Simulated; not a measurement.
# Bands by layer and vacuum level of bilayer T-HfS2, part 4 of 4

How far below the vacuum do the levels of bilayer T-HfS2 lie, and where along the normal do they sit? Spin–orbit coupling is left out of the bands unless a step names it.

DFT, PBEsol, plane-wave PAW, default files, scalar-relativistic.

So far, gap on the k-mesh (eV): step 2 (relaxing the atoms) 1.20; step 3 (layer-resolved bands, DOS and potential) 1.21; step 4 (field of 0.05 V/Å) 1.19; step 5 (field of 0.1 V/Å) 1.16; step 6 (field of 0.2 V/Å) 1.08.

### 7. Field of 0.3 V/Å (continued)

Electronic bands along the path, in eV, zero at the valence-band maximum; v1 is the highest filled band, c1 the lowest empty one:

```csv
point,v4,v3,v2,v1,c1,c2,c3,c4
K,-2.09,-1.80,-1.73,-1.66,2.38,2.70,3.31,3.35
halfway,-1.84,-1.58,-0.79,-0.49,2.08,2.35,2.44,2.73
Γ,-0.30,-0.28,0.00,0.00,1.72,1.72,2.00,2.00
halfway,-1.24,-0.91,-0.82,-0.34,1.38,1.66,3.03,3.31
M,-1.72,-1.41,-1.06,-0.99,0.99,1.27,3.79,3.80
halfway,-2.18,-1.81,-1.62,-1.22,1.80,2.11,3.51,3.63
K,-2.09,-1.80,-1.73,-1.66,2.38,2.70,3.31,3.35
```

The two runs compared:

```csv
quantity,this run,base run,difference
gap on the k-mesh (eV),0.99456,1.2068,-0.212
```

One result that differs is the gap on the k-mesh, 0.995 eV against 1.21 eV.

### 8. Field of 0.4 V/Å

A field of 0.4 V/Å is put across the sheets, as a gate would, with the atoms held; the dipole correction keeps the images out.

input.yaml reads:

```yaml
crystal:
  lattice:
    - [3.6396641799, 0.0, 0.0]
    - [-1.81983209, 3.1520416411, 0.0]
    - [0.0, 0.0, 23.9143686843]
  atoms:
    - { symbol: S, position: [0.3333333333, 0.6666666667, 0.6762654603] }
    - { symbol: Hf, position: [0.0, 0.0, 0.6169015592] }
    - { symbol: S, position: [0.6666666667, 0.3333333333, 0.557557579] }
    - { symbol: S, position: [0.3333333333, 0.6666666667, 0.442442421] }
    - { symbol: Hf, position: [0.0, 0.0, 0.3830984408] }
    - { symbol: S, position: [0.6666666667, 0.3333333333, 0.3237345397] }
kpoints:
  mp_grid: { grid: [12, 12, 1] }
  band_path:
    path:
      - [0.3333333333333, 0.3333333333333, 0.0]
      - [0.0, 0.0, 0.0]
      - [0.5, 0.0, 0.0]
      - [0.3333333333333, 0.3333333333333, 0.0]
    npoints: 16
scf:
  occupations: { method: fermi_dirac, width: 0.02 }
  n_extra_bands: 9
hamiltonian:
  xc: pbesol
  pseudopotentials: { kind: paw }
output:
  forces: true
  write_potential: true
  volumetric_format: []
  fatbands: true
efield:
  axis: 3
  dipole_correction: true
  amplitude: 0.4
```

Command:

```bash
$ dft run input.yaml --threads 4 --pin off --max-ram 11264MiB --backend cpu --events-out ev --progress --plain --runs-dir out
```

Numbers of over 12 decimals in the logs are rounded to 6 here.

Log:

```text
[...]
Crystal: 6 atoms, lattice volume = 274.355 Å³
Basis set: ecut = 420 eV, 5275 PW (Γ), exchange–correlation on 50×50×320 points (8 copies of the dense FFT grid, shifted against one another)
Bands: 47, of which v1, the nominal top of the filled ones, is band 38 counted from 1 (37 counted from 0)
Symmetry: 6 space group operations
k-points: 19 of 144 (time reversal used)
[...]
SCF iter   1: F=—  HF=-34746.770032 eV  |F-HF|=—  |Δ(HF+E_count)|=         —  Δρ=3.54e-2  dr2=5.29e0  ethr=3.10e-3  p=0.280 e·Å  D=1.85e-1 V/Å  ΔV_dip=-4.41 eV  dr2_dipole=1.59e-2  V_vac-E_F(+/−)=8.76/4.79 eV  ⟨swp⟩=6.8  Hψ=3760  notcnv=0
[...]
SCF iter  11: F=-34745.122102 eV  HF=-34745.122102 eV  |F-HF|=1.89e-10  |Δ(HF+E_count)|=   4.12e-8  Δρ=1.69e-6  dr2=1.47e-8  ethr=1.32e-10  p=0.237 e·Å  D=1.56e-1 V/Å  ΔV_dip=-3.73 eV  dr2_dipole=3.37e-10  V_vac-E_F(+/−)=7.99/3.36 eV  ⟨swp⟩=20.6  Hψ=8391  notcnv=0
SCF 1 converged in 11 iterations: F = -34745.122102 eV  dr2 = 1.47e-8
[...]
SCF converged after 11 iterations
Free energy (F): -34745.122102 eV
[...]
Internal energy: -34745.122102 eV  (E = F + TS)
E sigma→0 (E₀):  -34745.122102 eV
Fermi energy:    1.646809 eV
Dipole field:    D = 0.156192 V/Å  (p = 0.236815 e·Å, saw-weighted, corrected)
Work function:   not extracted (applied field tilts the vacuum); planar V_es + V_field profile in the machine report
[...]
--- Forces (eV/Å), atoms counted from 1 ---
  atom   1  S      0.00000000     0.00000000     0.00071958
  atom   2  Hf     0.00000000     0.00000000     0.21184829
  atom   3  S      0.00000000    -0.00000000    -0.07710801
  atom   4  S      0.00000000     0.00000000    -0.05957161
  atom   5  Hf     0.00000000     0.00000000     0.08464158
  atom   6  S      0.00000000     0.00000000    -0.16055060
  max |Σ_I F_I| component: 2.08e-5 eV/Å
--- Band table (eV; the first three rows and the last of 19) ---
  k-point 0: bands = [... 34 lower, 0.8116, 0.8940, 1.1998, 1.1998, 2.8335, 2.8335, 3.2015, 3.2015, ... 5 higher]
  k-point 1: bands = [... 34 lower, 0.5997, 0.6711, 0.9939, 0.9941, 2.8706, 3.0951, 3.2416, 3.4640, ... 5 higher]
  k-point 2: bands = [... 34 lower, 0.2030, 0.3372, 0.6041, 1.0173, 2.7333, 3.1048, 3.6293, 3.9963, ... 5 higher]
  k-point 18: bands = [... 34 lower, -0.9541, -0.6247, -0.5216, -0.4734, 3.4990, 3.8960, 4.4281, 4.4627, ... 5 higher]
```

Wall time 20 s (4 threads of Arm Neoverse V2, shared host); peak memory 0.75 GiB; 76 s of CPU time.

This step gave:

```
free energy                         : -34745.1221 eV
Fermi energy                        : 1.647 eV
gap on the k-mesh                   : 0.9063 eV
gap on the path                     : 0.9063 eV
least direct gap on the path        : 1.634 eV
dipole of the cell along the normal : 0.237 e*A
```

Electronic bands along the path, in eV, zero at the valence-band maximum; v1 is the highest filled band, c1 the lowest empty one:

```csv
point,v4,v3,v2,v1,c1,c2,c3,c4
K,-2.15,-1.82,-1.72,-1.67,2.30,2.70,3.23,3.26
halfway,-1.91,-1.58,-0.87,-0.49,2.00,2.29,2.42,2.73
Γ,-0.39,-0.31,0.00,0.00,1.63,1.63,2.00,2.00
halfway,-1.32,-0.92,-0.89,-0.36,1.29,1.66,2.94,3.31
M,-1.77,-1.49,-1.07,-1.02,0.91,1.28,3.70,3.71
halfway,-2.20,-1.82,-1.69,-1.23,1.72,2.10,3.42,3.54
K,-2.15,-1.82,-1.72,-1.67,2.30,2.70,3.23,3.26
```

The two runs compared:

```csv
quantity,this run,base run,difference
gap on the k-mesh (eV),0.90634,1.2068,-0.300
```

One result that differs is the gap on the k-mesh, 0.906 eV against 1.21 eV.

### 9. What came out

```
ionisation potential          : 6.37 eV
electron affinity (Kohn–Sham) : 5.16 eV
```

In words: The valence top of bilayer T-HfS2 lies 6.37 eV below the vacuum and the lowest empty level 5.16 eV. The gap on the path is indirect, from Γ to M. At 21.2 eV the valence spectrum has its highest listed peaks within 9.85 eV at 1.4 eV (S 3p), 2.5 eV (Hf 5d) and 3.5 eV (S 3p). At 1486.7 eV the valence spectrum has its highest listed peak within 13 eV at 11.8 eV (Hf 4f). The shell named is the one with most of the intensity, cross sections included, not always the one with most states there. In the main run, from 1486.7 eV towards hard X-rays the S 3s share grows by 23 points, as its cross section falls more slowly with photon energy than those of the shells it gains on. With a field of 0.4 V/Å along the normal, the gap moves from 1.21 to 0.91 eV. The structure comes from a computed Materials Project entry, not from a measurement. The in-plane lattice is the parent's, not this functional's own, and band edges are sensitive to such strain. Semilocal functionals put filled localised shells such as Hf 4f too near the top of the filled states. Spin–orbit coupling is left out, which matters for the heavy atoms here. The affinity uses the Kohn–Sham gap, which is too small, so the true affinity is lower and the true ionisation potential usually higher.

[Logs are printed without paths, hosts, clocks, repeated set-up lines and the standing remarks that a program may print on its own settings, such as how far it seeks lower states.]

[Hosts, paths, dates, database ids (printed as entryN), source tags and the programs' standing remarks are cut or masked in the printed files.]

[Maps of the electrostatic potential energy from the program leave out the sawtooth potential of an applied field or a dipole correction, so their vacuum need not be flat; work functions include it.]
